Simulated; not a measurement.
# Structural relaxation of fluorite-type ScH2, an end member of the LuH2–ScH2 series (96 atoms)

How does fluorite-type ScH2, an end member of the LuH2–ScH2 series (96 atoms) relax, and what do bonds, charges and levels look like afterwards?

Method: Kohn-Sham DFT, PBE, PAW (set soft_2), plane waves.

## (1) Starting point

The cell holds 96 atoms: 32 Sc and 64 H. Cell: a = 9.566 Å, b = 9.566 Å, c = 9.566 Å, α = 90.0°, β = 90.0°, γ = 90.0°. It derives from LuH2 (fluorite-type), repeated 2×2×2. Fluorite-type LuH2, 2 x 2 x 2 conventional cells, 32 of 32 Lu sites given to Sc at random (x = 1.000), lattice by Vegard's rule (a = 4.783 Å); not relaxed, displaced by a Gaussian of 0.02 Å.

## (2) Single point at the start

The forces at the start show how far the geometry lies from a minimum of this functional.

Contents of input.yaml:

```yaml
crystal:
  lattice:
    - [9.5664, 0.0, 0.0]
    - [0.0, 9.5664, 0.0]
    - [0.0, 0.0, 9.5664]
  atoms:
    - { symbol: Sc, position: [0.99823, 0.99807, 0.00131] }
    - { symbol: H, position: [0.1227, 0.1254, 0.12487] }
    - { symbol: H, position: [0.37341, 0.37564, 0.37387] }
    - { symbol: Sc, position: [0.99848, 0.25218, 0.24846] }
    - { symbol: H, position: [0.12523, 0.37845, 0.37295] }
    - { symbol: H, position: [0.37537, 0.12306, 0.12578] }
    - { symbol: Sc, position: [0.24603, 0.99931, 0.25031] }
    - { symbol: H, position: [0.37102, 0.12749, 0.3729] }
    - { symbol: H, position: [0.12473, 0.37665, 0.12778] }
    - { symbol: Sc, position: [0.24986, 0.25288, 0.99882] }
    - { symbol: H, position: [0.37785, 0.37483, 0.12379] }
    - { symbol: H, position: [0.12458, 0.12993, 0.37539] }
    - { symbol: Sc, position: [0.00201, 0.00069, 0.50002] }
    - { symbol: H, position: [0.12117, 0.12389, 0.62412] }
    - { symbol: H, position: [0.37562, 0.37845, 0.87799] }
    - { symbol: Sc, position: [0.9973, 0.24891, 0.74966] }
    - { symbol: H, position: [0.12742, 0.37786, 0.87609] }
    - { symbol: H, position: [0.37863, 0.1234, 0.6254] }
    - { symbol: Sc, position: [0.2533, 0.00089, 0.74668] }
    - { symbol: H, position: [0.3733, 0.12535, 0.87535] }
    - { symbol: H, position: [0.1254, 0.37926, 0.62355] }
    - { symbol: Sc, position: [0.2507, 0.25093, 0.49916] }
    - { symbol: H, position: [0.37685, 0.37357, 0.6218] }
    - { symbol: H, position: [0.12487, 0.12917, 0.87561] }
    - { symbol: Sc, position: [0.99914, 0.5013, 0.00058] }
    - { symbol: H, position: [0.12655, 0.62297, 0.12613] }
    - { symbol: H, position: [0.3732, 0.87239, 0.37728] }
    - { symbol: Sc, position: [0.0021, 0.7538, 0.25052] }
    - { symbol: H, position: [0.12284, 0.87317, 0.37578] }
    - { symbol: H, position: [0.37383, 0.62141, 0.12242] }
    - { symbol: Sc, position: [0.24914, 0.49941, 0.24862] }
    - { symbol: H, position: [0.37294, 0.62398, 0.37612] }
    - { symbol: H, position: [0.12449, 0.87357, 0.1221] }
    - { symbol: Sc, position: [0.2519, 0.75226, 0.00116] }
    - { symbol: H, position: [0.3772, 0.87752, 0.12415] }
    - { symbol: H, position: [0.12447, 0.62393, 0.3711] }
    - { symbol: Sc, position: [0.99684, 0.50115, 0.4994] }
    - { symbol: H, position: [0.12302, 0.62332, 0.62578] }
    - { symbol: H, position: [0.37508, 0.87189, 0.87138] }
    - { symbol: Sc, position: [0.99961, 0.74996, 0.74842] }
    - { symbol: H, position: [0.12211, 0.87636, 0.87438] }
    - { symbol: H, position: [0.37726, 0.62565, 0.62778] }
    - { symbol: Sc, position: [0.25256, 0.49869, 0.7514] }
    - { symbol: H, position: [0.3719, 0.62567, 0.87202] }
    - { symbol: H, position: [0.12358, 0.87679, 0.62766] }
    - { symbol: Sc, position: [0.24914, 0.74687, 0.49637] }
    - { symbol: H, position: [0.37177, 0.87466, 0.62212] }
    - { symbol: H, position: [0.12155, 0.62699, 0.87603] }
    - { symbol: Sc, position: [0.50373, 0.99946, 0.99627] }
    - { symbol: H, position: [0.62488, 0.12405, 0.1235] }
    - { symbol: H, position: [0.87375, 0.37706, 0.37209] }
    - { symbol: Sc, position: [0.49758, 0.24799, 0.25295] }
    - { symbol: H, position: [0.6268, 0.37283, 0.37252] }
    - { symbol: H, position: [0.87747, 0.12684, 0.12693] }
    - { symbol: Sc, position: [0.75001, 0.99973, 0.24855] }
    - { symbol: H, position: [0.87605, 0.12628, 0.3734] }
    - { symbol: H, position: [0.62178, 0.37367, 0.12721] }
    - { symbol: Sc, position: [0.74848, 0.25301, 0.99803] }
    - { symbol: H, position: [0.8752, 0.37436, 0.12722] }
    - { symbol: H, position: [0.62756, 0.12799, 0.37499] }
    - { symbol: Sc, position: [0.50145, 0.0013, 0.49779] }
    - { symbol: H, position: [0.62638, 0.12557, 0.62565] }
    - { symbol: H, position: [0.87783, 0.37731, 0.87441] }
    - { symbol: Sc, position: [0.50169, 0.2519, 0.74807] }
    - { symbol: H, position: [0.62654, 0.37378, 0.87092] }
    - { symbol: H, position: [0.87776, 0.12155, 0.62439] }
    - { symbol: Sc, position: [0.74972, 0.00093, 0.74928] }
    - { symbol: H, position: [0.8742, 0.12657, 0.87362] }
    - { symbol: H, position: [0.6292, 0.37416, 0.6273] }
    - { symbol: Sc, position: [0.74855, 0.25052, 0.50103] }
    - { symbol: H, position: [0.87694, 0.37353, 0.62014] }
    - { symbol: H, position: [0.62719, 0.12596, 0.87331] }
    - { symbol: Sc, position: [0.49953, 0.49847, 0.99817] }
    - { symbol: H, position: [0.62507, 0.62351, 0.12642] }
    - { symbol: H, position: [0.8751, 0.87917, 0.3754] }
    - { symbol: Sc, position: [0.49743, 0.75307, 0.24844] }
    - { symbol: H, position: [0.62089, 0.87027, 0.37342] }
    - { symbol: H, position: [0.87485, 0.62315, 0.12342] }
    [... 12 atom lines left out ...]
    - { symbol: Sc, position: [0.75242, 0.5009, 0.75001] }
    - { symbol: H, position: [0.87651, 0.6243, 0.8736] }
    - { symbol: H, position: [0.62494, 0.87128, 0.62244] }
    - { symbol: Sc, position: [0.74853, 0.74717, 0.50504] }
    - { symbol: H, position: [0.87295, 0.87516, 0.62413] }
    - { symbol: H, position: [0.62555, 0.62515, 0.87552] }
kpoints:
  mp_grid: { grid: [2, 2, 2] }
hamiltonian:
  xc: pbe
scf:
  occupations: { method: gaussian, width: 0.05 }
output:
  forces: true
```

Run with:

```bash
$ dft run input.yaml --threads 4 --pin off --max-ram 15872MiB --backend cpu --events-out ev --progress --plain --runs-dir out
```

Numbers of over 12 decimals in the logs are rounded to 6 here.

The program printed:

```text
Engine: dft, aarch64-unknown-linux-gnu
Pseudopotentials: kind: paw
Pseudopotential: Sc, paw, valence charge 11, recommended cutoff 420 eV (normal), Sc.paw
Pseudopotential: H, paw, valence charge 1, recommended cutoff 420 eV (normal), H.paw
[... 5 lines on functional and potentials left out ...]
Crystal: 96 atoms, lattice volume = 875.479 Å³
Basis set: ecut = 420 eV, 17071 PW (Γ), exchange–correlation on 128×128×128 points (8 copies of the dense FFT grid, shifted against one another)
Bands: 304, of which v1, the nominal top of the filled ones, is band 208 counted from 1 (207 counted from 0)
Symmetry: 1 space group operations
Space group: P1 (ITA 1), of the structure as read, at distance tolerance 9.6e-5 Å
k-points: 8
[... 5 lines on functional and potentials left out ...]
Initial density: superposition of atomic densities (neutral atoms: chi_scale 0, normalization atom), corrected by the library's trained network
Initial wavefunctions: pseudopotential atomic-orbital guess
Functional: x = pbe(κ = 0.804, μ = 0.219515), c = pbe(β = 0.066725)
SCF iter   1: F=—  HF=-69426.627686 eV  |F-HF|=—  |Δ(HF+E_count)|=         —  Δρ=9.36e-4  dr2=1.32e-2  ethr=1.77e-3  ⟨swp⟩=5.1  Hψ=8834  notcnv=0  defer=91
preconditioner: auto → Kerker (q_TF=auto, 2.410 Å⁻¹)  [metal: Δε(μ)=0.007 eV  Ē_g=6.376 eV  σ=0.050 eV  W_gap=0.08  n_scr=202 (ndim 8)  ℏωp=15.9 eV  f_vac=0.000  D(μ)=44.09/eV (n_scr^D=436)]
SCF iter   2: F=—  HF=-69426.622612 eV  |F-HF|=—  |Δ(HF+E_count)|=   5.07e-3  Δρ=5.14e-4  dr2=4.76e-3  ethr=3.18e-6  ⟨swp⟩=1.9  Hψ=2899  notcnv=0  defer=192
SCF iter   3: F=—  HF=-69426.624373 eV  |F-HF|=—  |Δ(HF+E_count)|=   1.76e-3  Δρ=1.13e-4  dr2=1.97e-4  ethr=1.14e-6  ⟨swp⟩=2.0  Hψ=2271  notcnv=0  defer=192
SCF iter   4: F=—  HF=-69426.624346 eV  |F-HF|=—  |Δ(HF+E_count)|=   2.74e-5  Δρ=4.37e-5  dr2=2.83e-5  ethr=4.73e-8  ⟨swp⟩=2.0  Hψ=2261  notcnv=0  defer=192
SCF iter   5: F=—  HF=-69426.626064 eV  |F-HF|=—  |Δ(HF+E_count)|=   1.72e-3  Δρ=9.62e-6  dr2=1.39e-6  ethr=6.81e-9  ⟨swp⟩=2.0  Hψ=2345  notcnv=0  defer=192
SCF iter   6: F=-69426.626064 eV  HF=-69426.626064 eV  |F-HF|=2.91e-8  |Δ(HF+E_count)|=   1.48e-9  Δρ=2.16e-6  dr2=6.22e-8  ethr=2.40e-11  ⟨swp⟩=2.0  Hψ=6426  notcnv=0
SCF 1 converged in 6 iterations: F = -69426.626064 eV  dr2 = 6.22e-8
  greatest PAW one-centre occupation: 0.998 electrons in one spin orbital (limit 2), on the Sc atom at site 30 (counted from 0), in its partial waves of l = 0
SCF converged after 6 iterations
Free energy (F): -69426.626064 eV
Harris-Foulkes:  -69426.626064 eV  (|F-HF|=2.91e-8)
Internal energy: -69426.569350 eV  (E = F + TS)
E sigma→0 (E₀):  -69426.597707 eV
Entropy (-TS):   -0.056714 eV (-0.591 meV/atom)
Fermi energy:    9.084283 eV
--- Per-component energies (eV) ---
  E_band       = -5416.257724
  E_kinetic    = 9307.893985
  E_local      = -27065.078501  (includes V_loc(G=0)·N_el)
  E_nonlocal   = 2688.874683
  E_hartree    = 9172.913976
  E_xc         = -3973.863727
  E_vxc        = -4958.225703  (∫ρ·V_xc dr)
  E_paw        = -30595.402265  (= ΣΔE_a)
  E_vpaw       = -3735.486005  (= ΣTr[D̂ρ^β])
  E_aug_tail   = -0.081993  (compensation charges beyond the density's cutoff)
  E_ewald      = -28961.825509
  E_smearing   = -0.056714  (= −TS)
  E_closure    = -0.000000  (closes the sum)
  Σ components = -69426.626064   (vs F -69426.626064, Δ=0.00e0)
--- Forces (eV/Å), atoms counted from 1 ---
  atom   1  Sc     0.07144071     0.28654353    -0.22899778
  atom   2  H      0.06660789     0.01369823    -0.03491344
  atom   3  H      0.06034475     0.01202635     0.03801081
  atom   4  Sc     0.17152327    -0.13743625     0.17766334
  atom   5  H     -0.06578783    -0.10786713     0.09642621
  atom   6  H     -0.05177375     0.04025215    -0.07529840
  atom   7  Sc     0.25002617     0.11594785    -0.04703540
  atom   8  H      0.08122709    -0.16845613     0.08982290
  atom   9  H     -0.01473413    -0.05201654    -0.16000803
  atom  10  Sc     0.03892210    -0.25475838     0.16104448
  atom  11  H     -0.10566028    -0.01786408     0.06997387
  atom  12  H     -0.01769253    -0.14171227    -0.03079313
  atom  13  Sc    -0.23374059    -0.05029457    -0.10766613
  atom  14  H      0.20364651     0.10401074     0.03856073
[...]
atom  95  H      0.08552089    -0.00301839     0.01685829
  atom  96  H     -0.05199046     0.01076564    -0.05288422
  max |Σ_I F_I| component: 1.09e-5 eV/Å
```

Elapsed: 45 s, on 4 threads of Arm Neoverse V1, shared host; peak memory 5.6 GiB.

The column dr2 measures how far the density is from self-consistency, as an energy; F and HF (Harris–Foulkes) agree once it is small.

The run gave:

* free energy: -69426.6261 eV
* free energy per atom: -723.1940 eV/atom
* SCF cycles: 6
* r.m.s. force component: 0.1358 eV/Å
* longest force: 0.7134 eV/Å
* Fermi energy: 9.084 eV

The r.m.s. force component of 0.14 eV/Å sets the starting point.

Length of the force by element:

| element | coordination | atoms | mean length of the force (eV/Å) | spread | least | most |
| --- | --- | --- | --- | --- | --- | --- |
| H | all | 64 | 0.152 | 0.058 | 0.0723 | 0.368 |
| Sc | all | 32 | 0.310 | 0.131 | 0.0805 | 0.713 |

## (3) Relaxation

The atoms are relaxed in the fixed cell, aiming at the force tolerance of the input.

input.yaml, as its differences from that of step 2:

```diff
@@ -15 +15,4 @@
   forces: true
+relax:
+  f_tol: 0.05
+  max_steps: 120
```

The program printed:

```text
[...]
Crystal: 96 atoms, lattice volume = 875.479 Å³
Basis set: ecut = 420 eV, 17071 PW (Γ), exchange–correlation on 128×128×128 points (8 copies of the dense FFT grid, shifted against one another)
Bands: 304, of which v1, the nominal top of the filled ones, is band 208 counted from 1 (207 counted from 0)
Symmetry: 1 space group operations
[...]
k-points: 8
[...]
SCF iter   1: F=—  HF=-69426.627686 eV  |F-HF|=—  |Δ(HF+E_count)|=         —  Δρ=9.36e-4  dr2=1.32e-2  ethr=1.77e-3  ⟨swp⟩=5.1  Hψ=8834  notcnv=0  defer=91
[...]
SCF iter   6: F=-69426.626064 eV  HF=-69426.626064 eV  |F-HF|=2.69e-8  |Δ(HF+E_count)|=   6.07e-9  Δρ=2.08e-6  dr2=5.94e-8  ethr=3.27e-10  ⟨swp⟩=1.0  Hψ=4760  notcnv=0
SCF 1 converged in 6 iterations: F = -69426.626064 eV  dr2 = 5.94e-8
[...]
relax step   1: F+E_penalty+E_count = -69426.62606433 eV  Δ(F+E_penalty+E_count) = +0.000e0 eV  max|allowed force component| = 6.239e-1 eV/Å  Δτ_max = 0.0000 Å  (6 SCF iters, dr2 threshold 6.25e-5 eV, accepted)
[...]
relax step   2: F+E_penalty+E_count = -69425.80999822 eV  Δ(F+E_penalty+E_count) = +8.161e-1 eV  max|allowed force component| = 9.187e-1 eV/Å  Δτ_max = 0.1768 Å  (6 SCF iters, dr2 threshold 2.43e-5 eV, rejected (line search))
[...]
relax step   3: F+E_penalty+E_count = -69426.95325177 eV  Δ(F+E_penalty+E_count) = -3.272e-1 eV  max|allowed force component| = 1.144e-2 eV/Å  Δτ_max = 0.0607 Å  (8 SCF iters, accepted)
SCF converged after 8 iterations
Free energy (F): -69426.953252 eV
[...]
Internal energy: -69426.885862 eV  (E = F + TS)
E sigma→0 (E₀):  -69426.919557 eV
Entropy (-TS):   -0.067389 eV (-0.702 meV/atom)
Fermi energy:    9.078916 eV
[...]
--- Forces (eV/Å), atoms counted from 1 ---
  atom   1  Sc     0.00484004     0.00296190     0.00042140
  atom   2  H      0.00267894     0.00075135    -0.00034924
  atom   3  H      0.00123971    -0.00228119     0.00087156
  atom   4  Sc    -0.00012600    -0.00463472     0.00117392
  atom   5  H     -0.00098555    -0.00375800     0.00315886
  atom   6  H     -0.00120040     0.00096522    -0.00125005
  atom   7  Sc     0.00398311    -0.00101365    -0.00383609
  atom   8  H      0.00258134    -0.00189942     0.00262259
  atom   9  H     -0.00068754    -0.00195597    -0.00484424
  atom  10  Sc    -0.00146864    -0.00538636     0.00220175
  atom  11  H     -0.00352038    -0.00097190     0.00094449
  atom  12  H     -0.00109180    -0.00680949    -0.00059788
  atom  13  Sc    -0.00161440    -0.00232484    -0.00480964
  atom  14  H      0.00460212     0.00316047     0.00254807
[...]
atom  95  H      0.00220968     0.00055275     0.00111466
  atom  96  H      0.00080231     0.00068991    -0.00004412
  max |Σ_I F_I| component: 5.31e-6 eV/Å
--- Relaxed structure (3 steps of the walk, 2 accepted, 0 SCFs on fresh bases) ---
  F+E_penalty+E_count = -69426.95325177 eV   max|allowed force component| = 1.144e-2 eV/Å
  atoms:
    - { symbol: Sc, position: [0.999760, 1.000337, -0.000477292] }
    - { symbol: H, position: [0.124772, 0.125329, 0.124527] }
    - { symbol: H, position: [0.374865, 0.375383, 0.374526] }
    - { symbol: Sc, position: [0.999895, 0.250395, 0.249576] }
[...]
- { symbol: H, position: [0.624844, 0.625286, 0.874501] }
```

It took 2.1 min on 4 threads; peak memory 5.7 GiB; 8.2 min of CPU time.

The steps of the relaxation:

| step | energy less that of the first step (eV) | largest force component (eV/Å) |
| --- | --- | --- |
| 1 | 0.0000 | 0.6239 |
| 2 | 0.8161 | 0.9187 |
| 3 | -0.3272 | 0.0114 |

Relaxation step 2 was tried and not accepted.

The atoms that moved most (Å):

| atom | dx | dy | dz | length |
| --- | --- | --- | --- | --- |
| Sc94 | 0.012 | 0.029 | -0.052 | 0.061 |
| H77 | 0.036 | 0.046 | 0.010 | 0.059 |
| Sc82 | 0.049 | -0.008 | -0.030 | 0.058 |
| H69 | -0.040 | 0.011 | -0.026 | 0.049 |
| H71 | -0.019 | 0.017 | 0.041 | 0.048 |
| Sc49 | -0.036 | 0.008 | 0.030 | 0.048 |
| H87 | -0.029 | 0.009 | 0.033 | 0.045 |
| H66 | -0.027 | 0.035 | 0.001 | 0.045 |

The relaxation changed the energy by -3.41 meV/atom, and atoms moved by 0.033 Å r.m.s., 0.061 Å at most.

## (4) Local order after relaxation

Bonds before and after, by the cutoffs listed below:

| pair | bonds before | bonds after | mean before (Å) | mean after (Å) | spread before (Å) | spread after (Å) |
| --- | --- | --- | --- | --- | --- | --- |
| H-Sc | 256 | 256 | 2.072 | 2.071 | 0.027 | 0.001 |

Density 2.85 g/cm³, 9.120 Å³ an atom.

Pair distribution functions g(r), in bins of 0.2 Å:

| r (Å) | total | H-H | H-Sc | Sc-Sc |
| --- | --- | --- | --- | --- |
| 2.00 | 4.50 | 0.00 | 10.10 | 0.00 |
| 2.20 | 0.00 | 0.00 | 0.00 | 0.00 |
| 2.40 | 2.58 | 5.80 | 0.00 | 0.00 |
| 2.60 | 0.00 | 0.00 | 0.00 | 0.00 |
| 2.80 | 0.00 | 0.00 | 0.00 | 0.00 |
| 3.00 | 0.00 | 0.00 | 0.00 | 0.00 |
| 3.20 | 0.00 | 0.00 | 0.00 | 0.00 |
| 3.40 | 3.83 | 5.75 | 0.00 | 11.45 |
| 3.60 | 0.00 | 0.00 | 0.00 | 0.00 |
| 3.80 | 0.00 | 0.00 | 0.00 | 0.00 |
| 4.00 | 3.67 | 0.00 | 8.25 | 0.00 |
| 4.20 | 1.14 | 2.56 | 0.00 | 0.00 |
| 4.40 | 0.00 | 0.00 | 0.00 | 0.00 |
| 4.60 | 0.00 | 0.00 | 0.00 | 0.00 |
| 4.80 | 0.95 | 1.43 | 0.00 | 2.87 |
| 5.00 | 0.00 | 0.00 | 0.00 | 0.00 |
| 5.20 | 2.12 | 0.00 | 4.79 | 0.00 |
| 5.40 | 2.04 | 4.61 | 0.00 | 0.00 |
| 5.60 | 0.00 | 0.00 | 0.00 | 0.00 |
| 5.80 | 2.52 | 3.79 | 0.00 | 7.55 |
| 6.00 | 0.00 | 0.00 | 0.00 | 0.00 |
| 6.20 | 2.00 | 0.00 | 4.50 | 0.00 |
| 6.40 | 0.00 | 0.00 | 0.00 | 0.00 |
| 6.60 | 0.00 | 0.00 | 0.00 | 0.00 |
| 6.80 | 0.95 | 1.43 | 0.00 | 2.85 |
| 7.00 | 2.32 | 0.00 | 5.20 | 0.00 |
| 7.20 | 1.41 | 3.17 | 0.00 | 0.00 |
| 7.40 | 0.00 | 0.00 | 0.00 | 0.00 |

Bonds by pair of elements; cutoffs follow the first minimum of g(r), held within bounds set by covalent radii, and pairs that aren't listed don't count as bonded:

| pair A-B | cutoff (Å) | bonds | mean length (Å) | spread (Å) | shortest (Å) | B about A | A about B |
| --- | --- | --- | --- | --- | --- | --- | --- |
| H-Sc | 2.48 | 256 | 2.07 | 0.001 | 2.07 | 4 | 8 |

How many atoms have how many bonded neighbours:

| element | mean | 4 | 8 |
| --- | --- | --- | --- |
| H | 4 | 64 | 0 |
| Sc | 8 | 0 | 32 |

Bond angles (no mean is given where the spread exceeds 20°):

| angle | count | mean (°) | spread (°) |
| --- | --- | --- | --- |
| H-Sc-H | 896 | - | - |
| Sc-H-Sc | 384 | 110 | 0 |

With the cutoffs above, all H atoms have 4 and all Sc atoms have 8 bonded neighbours.

(Part 1 of 2 ends here.)

[Logs are printed without paths, hosts, clocks, repeated set-up lines and the standing remarks that a program may print on its own settings, such as how far it seeks lower states.]

[Hosts, paths, dates, database ids (printed as entryN), source tags and the programs' standing remarks are cut or masked in the printed files.]
